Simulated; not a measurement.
# LiBH4 (Ama2): the dielectric response by several routes

Aim: the electronic dielectric constant of LiBH4 (Ama2) by perturbation theory, a sum over states and the RPA step of G0W0.

Main program and level: unnamed code; linear response on PBE, plane waves, PAW.

Most raw output is cut from this account.

## (1) The structure

It takes space group Ama2 (No. 40, orthorhombic). Conventional cell: a = 6.395 Å, b = 5.632 Å, c = 5.579 Å, α = 90.00°, β = 90.00°, γ = 90.00°. Nearest to Li lie 8 H at 2.04 to 2.24 Å and 4 B at 2.52 to 2.58 Å. Nearest to B lie 4 H at 1.22 to 1.23 Å and 4 Li at 2.52 to 2.58 Å. Nearest to H lie 1 B at 1.23 Å and 3 H at 1.98 to 2.03 Å and 1 Li at 2.09 Å. Nearest to H lie 1 B at 1.22 Å. H has 1 B at 1.22 Å and 4 H at 1.92 to 2.06 Å and 2 Li at 2.04 Å nearest. Farther neighbours are not listed.

The cell and positions are those that the Materials Project relaxed with its own functionals (PBE, PBE+U or r2SCAN), kept fixed. The default PAW set here is soft_2. Its files were made with PBE.

## (2) Response to a homogeneous field

ε∞ sets how strongly the crystal screens. Perturbation theory gives it with local fields and without a sum over empty bands.

This step: dielectric response by perturbation theory, PBE, plane waves, PAW.

input.yaml

```yaml
crystal:
  lattice:
    - [6.395167, 0.0, 0.0]
    - [0.0, 2.815843, 2.789496]
    - [0.0, -2.815843, 2.789496]
  atoms:
    - { symbol: Li, position: [0.5, 0.005481, 0.005481] }
    - { symbol: Li, position: [0.0, 0.005481, 0.005481] }
    - { symbol: B, position: [0.75, 0.514749, 0.981264] }
    - { symbol: B, position: [0.25, 0.981264, 0.514749] }
    - { symbol: H, position: [0.594836, 0.52733, 0.163225] }
    - { symbol: H, position: [0.405164, 0.163225, 0.52733] }
    - { symbol: H, position: [0.905164, 0.52733, 0.163225] }
    - { symbol: H, position: [0.094836, 0.163225, 0.52733] }
    - { symbol: H, position: [0.75, 0.738911, 0.773245] }
    - { symbol: H, position: [0.25, 0.773245, 0.738911] }
    - { symbol: H, position: [0.75, 0.256414, 0.810946] }
    - { symbol: H, position: [0.25, 0.810946, 0.256414] }
kpoints:
  mp_grid: { grid: [4, 6, 6] }
hamiltonian:
  xc: pbe
scf:
  occupations: { method: fixed }
dielectric: {}
```

The run is started by

```sh
> dft run input.yaml --threads 3 --pin off --max-ram 64512MiB --backend cuda --events-out ev --progress --plain --runs-dir out --devices 1 --max-vram 24GiB  # rebuilt from the run's record
```

Run time: 10 s. Hardware: 1 × NVIDIA H100 80GB HBM3 (shared by 3 runs) with 3 threads of AMD EPYC 7R13 (Zen 3), shared host; peak memory 1.6 GiB; 20 s of CPU time.

Numbers from this step:

- stated error of ε∞: 0.0057

One over ε∞ averages 0.39, above the quarter of exact exchange in PBE0, which should therefore fall short.

High-frequency dielectric tensor:

```
2.60 0.00 0.00
0.00 2.57 0.00
0.00 0.00 2.58
```

Born effective charge (e), principal values of the symmetric part by kind of site:

| atom | atoms with these values | low | middle | high | mean |
| --- | --- | --- | --- | --- | --- |
| Li1 | 2 | 1.01 | 1.03 | 1.11 | 1.05 |
| B3 | 2 | -0.06 | 0.08 | 0.15 | 0.06 |
| H5 | 4 | -0.50 | -0.22 | -0.11 | -0.28 |
| H9 | 4 | -0.53 | -0.20 | -0.09 | -0.27 |

In full for B3:

```
 0.15  0.00  0.00
 0.00  0.00 -0.07
 0.00 -0.08  0.02
```

## (3) Independent-particle spectrum

The independent-particle spectrum shows where the oscillator strength lies, before excitons and local fields.

This step: independent-particle optics on PBE, plane waves, PAW.

input.yaml: that of step 2 with these lines changed.

```diff
@@ -24,2 +24,4 @@
   occupations: { method: fixed }
-dielectric: {}
+  n_extra_bands: 68
+output:
+  optics: { e_range: [0, 25], de: 0.1, sigma: 0.2 }
```

It took 15 s on 1 × NVIDIA H100 80GB HBM3 (shared by 3 runs) with 3 threads; peak memory 1.5 GiB; 31 s of CPU time.

This step gave:

* ε∞ without local fields (xx, yy, zz): 2.752, 2.744, 2.751
* electrons in the f-sum (xx, yy, zz): 17.18, 17.19, 17.19
* bands in the explicit sum (the static value is completed to all bands): 78

The sum gives ε∞ = 2.75 and 2.74 without local fields.

The ε₂ has structure finer than the step of the table below, so its rows give means over 0.5 eV, whole bins alone (the curve runs from 0 to 25 eV). Peaks (eV: height): xx 8.50: 8.38; yy 7.80: 6.08, 8.60: 4.95, 9.70: 4.66; zz 7.70: 5.64, 8.70: 5.26.

Independent particles, no local fields, Gaussian width 0.2 eV. Table of ε₂ by photon energy; means over each step:

| photon energy (eV) | xx | yy | zz |
| --- | --- | --- | --- |
| 5.5 | 0 | 2.3e-5 | 0 |
| 6.0 | 0.00454 | 0.0436 | 0.0161 |
| 6.5 | 0.274 | 0.513 | 0.447 |
| 7.0 | 1.19 | 1.62 | 1.71 |
| 7.5 | 2.83 | 4.55 | 4.56 |
| 8.0 | 6.01 | 5.14 | 4.90 |
| 8.5 | 7.72 | 4.54 | 4.97 |
| 9.0 | 4.64 | 4.10 | 5.08 |
| 9.5 | 4.36 | 4.31 | 4.48 |
| 10.0 | 4.07 | 4.30 | 3.79 |
| 10.5 | 3.32 | 3.97 | 3.47 |
| 11.0 | 2.38 | 3.50 | 3.12 |
| 11.5 | 2.37 | 2.80 | 2.67 |
| 12.0 | 2.17 | 2.00 | 2.08 |
| 12.5 | 1.51 | 1.60 | 1.64 |
| 13.0 | 1.29 | 1.39 | 1.38 |
| 13.5 | 1.17 | 1.08 | 1.21 |
| 14.0 | 1.11 | 0.960 | 1.03 |
| 14.5 | 1.03 | 0.849 | 0.901 |
| 15.0 | 0.846 | 0.785 | 0.815 |
| 15.5 | 0.883 | 0.798 | 0.832 |
| 16.0 | 0.787 | 0.686 | 0.676 |
| 16.5 | 0.613 | 0.557 | 0.525 |
| 17.0 | 0.494 | 0.488 | 0.427 |
| 17.5 | 0.429 | 0.521 | 0.367 |
| 18.0 | 0.349 | 0.492 | 0.405 |
| 18.5 | 0.320 | 0.393 | 0.358 |
| 19.0 | 0.293 | 0.278 | 0.295 |
| 19.5 | 0.261 | 0.232 | 0.248 |
| 20.0 | 0.210 | 0.219 | 0.200 |
| 20.5 | 0.189 | 0.211 | 0.200 |
| 21.0 | 0.199 | 0.201 | 0.189 |
| 21.5 | 0.179 | 0.200 | 0.191 |
| 22.0 | 0.154 | 0.191 | 0.191 |
| 22.5 | 0.159 | 0.171 | 0.188 |
| 23.0 | 0.159 | 0.138 | 0.165 |
| 23.5 | 0.154 | 0.113 | 0.141 |
| 24.0 | 0.130 | 0.109 | 0.141 |
| 24.5 | 0.112 | 0.107 | 0.123 |

The loss function has structure finer than the step of the table below, so its rows give means over 1 eV, whole bins alone (the curve runs from 0 to 25 eV). Peaks (eV: height): xx 17.8: 2.49; yy 17.0: 1.93, 18.8: 2.50; zz 17.3: 2.41, 18.5: 2.13.

Independent particles, no local fields, Gaussian width 0.2 eV. The loss function by photon energy; means over each step:

| photon energy (eV) | xx | yy | zz |
| --- | --- | --- | --- |
| 5 | 0 | 0 | 0 |
| 6 | 0.00111 | 0.00409 | 0.00237 |
| 7 | 0.0299 | 0.0397 | 0.0399 |
| 8 | 0.0790 | 0.137 | 0.128 |
| 9 | 0.197 | 0.196 | 0.180 |
| 10 | 0.245 | 0.222 | 0.256 |
| 11 | 0.387 | 0.281 | 0.318 |
| 12 | 0.438 | 0.419 | 0.431 |
| 13 | 0.721 | 0.632 | 0.648 |
| 14 | 0.881 | 0.973 | 0.899 |
| 15 | 1.12 | 1.24 | 1.18 |
| 16 | 1.28 | 1.48 | 1.47 |
| 17 | 1.99 | 1.84 | 2.24 |
| 18 | 2.35 | 1.86 | 1.94 |
| 19 | 1.90 | 2.21 | 1.88 |
| 20 | 1.31 | 1.25 | 1.18 |
| 21 | 0.838 | 0.861 | 0.761 |
| 22 | 0.585 | 0.706 | 0.622 |
| 23 | 0.487 | 0.492 | 0.520 |
| 24 | 0.382 | 0.307 | 0.375 |

## (4) RPA screening from the G0W0 run

Now the one-shot GW correction: screening in the RPA, then the self-energy of the levels asked for.

This step: G0W0 on PBE, plane waves, PAW.

input.yaml: that of step 3 with these lines changed.

```diff
@@ -19,3 +19,3 @@
 kpoints:
-  mp_grid: { grid: [4, 6, 6] }
+  mp_grid: { grid: [2, 4, 4] }
 hamiltonian:
@@ -24,4 +24,7 @@
   occupations: { method: fixed }
-  n_extra_bands: 68
-output:
-  optics: { e_range: [0, 25], de: 0.1, sigma: 0.2 }
+gw:
+  n_empty_bands: 419
+  ecut_chi: 150.0
+  qp_bands: [v4, c4]
+  qp_kpoints: band_edges
+  screening: { model: contour_deformation }
```

Wall time 12 s (1 × NVIDIA H100 80GB HBM3 (shared by 3 runs) with 3 threads); peak memory 1.6 GiB; 16 s of CPU time.

This step gave:

```yaml
bands_summed: 429
rpa_eps_infinity_on_this_mesh_eigenvalues: 2.405, 2.410, 2.411
plane_waves_in_the_screening_matrix: 409
g0w0_gap_on_the_mesh: 8.097 eV
k_of_the_valence_top: 0, 0, 0.25
k_of_the_conduction_bottom: 0, -0.5, -0.5
starting_gap_on_the_mesh: 5.416 eV
least_direct_g0w0_gap_on_the_computed_points: 8.982 eV
```

The gap on the mesh goes from 5.42 eV to 8.10 eV, a correction of +2.68 eV. Between the two edge states, bare exchange in place of the xc potential would open the gap by 7.85 eV, and correlation takes back 5.17 eV.

Mean over the mesh in bins of 0.25 1/Å. The static inverse dielectric function, diagonal by length of q+G:

| length of q+G (Å⁻¹) | static inverse dielectric function, diagonal |
| --- | --- |
| 0.48 | 0.451 |
| 0.71 | 0.484 |
| 0.99 | 0.536 |
| 1.27 | 0.587 |
| 1.53 | 0.641 |
| 1.75 | 0.682 |
| 2.01 | 0.731 |
| 2.25 | 0.774 |
| 2.52 | 0.812 |
| 2.77 | 0.842 |
| 3.00 | 0.865 |
| 3.24 | 0.887 |
| 3.50 | 0.907 |
| 3.74 | 0.924 |
| 4.00 | 0.938 |
| 4.25 | 0.949 |
| 4.50 | 0.958 |
| 4.75 | 0.966 |
| 5.00 | 0.972 |
| 5.25 | 0.978 |
| 5.50 | 0.982 |
| 5.74 | 0.986 |
| 6.00 | 0.989 |
| 6.20 | 0.991 |

## (5) The values together

Times are wall times on 1 × NVIDIA H100 80GB HBM3 (shared by 3 runs) with 3 threads of AMD EPYC 7R13 (Zen 3), shared host, good to a factor of about two.

| method | mesh | ε∞, low | middle | high | mean | time |
| --- | --- | --- | --- | --- | --- | --- |
| perturbation theory (local fields and xc kernel) | 4×6×6 (response on 144 points) | 2.57 | 2.58 | 2.60 | 2.58 | 10 s |
| sum over states (no local fields) | 4×6×6 | 2.74 | 2.75 | 2.75 | 2.75 | 15 s |
| RPA with local fields, on the GW mesh | 2×4×4 | 2.41 | 2.41 | 2.41 | 2.41 | 12 s |

## (6) Summary of results

```
perturbation theory (local fields and xc kernel) : 2.57, 2.58, 2.60
sum over states (no local fields)                : 2.74, 2.75, 2.75
RPA with local fields, on the GW mesh            : 2.41, 2.41, 2.41
```

Mean Born effective charge: Li1 1.05, B3 0.06, H5 -0.28, H9 -0.27 e. The ε₂ (xx) has its highest peak at 8.5 eV. The loss function (xx) has its highest peak at 17.8 eV. The sum without local fields gives 2.75 in the mean against 2.58 by perturbation theory; local fields lower ε∞ and the xc kernel gives part of it back, though the sum also carries the error of its own mesh. The RPA values on the 2×4×4 mesh average 0.93 times those of perturbation theory (means 2.41 and 2.58). Without the xc kernel RPA should lie a little lower, as the mean does. PBE usually puts the gap too low, which tends to raise ε∞. Ions are clamped, so the lattice part of the static constant is not in these numbers.

[Paths, hosts, dates, memory and timing lines, banners, echoed tables and standing remarks are left out of the program output.]

[Logs are printed without paths, hosts, clocks, repeated set-up lines and the standing remarks that a program may print on its own settings, such as how far it seeks lower states.]

[Runs of the session that timed out or met a known fault of the program may be left out.]

[Cells called generated may have been cut or substituted from an entry of the Crystallography Open Database or the Materials Project.]

[Hosts, paths, dates, database ids (printed as entryN), source tags and the programs' standing remarks are cut or masked in the printed files.]
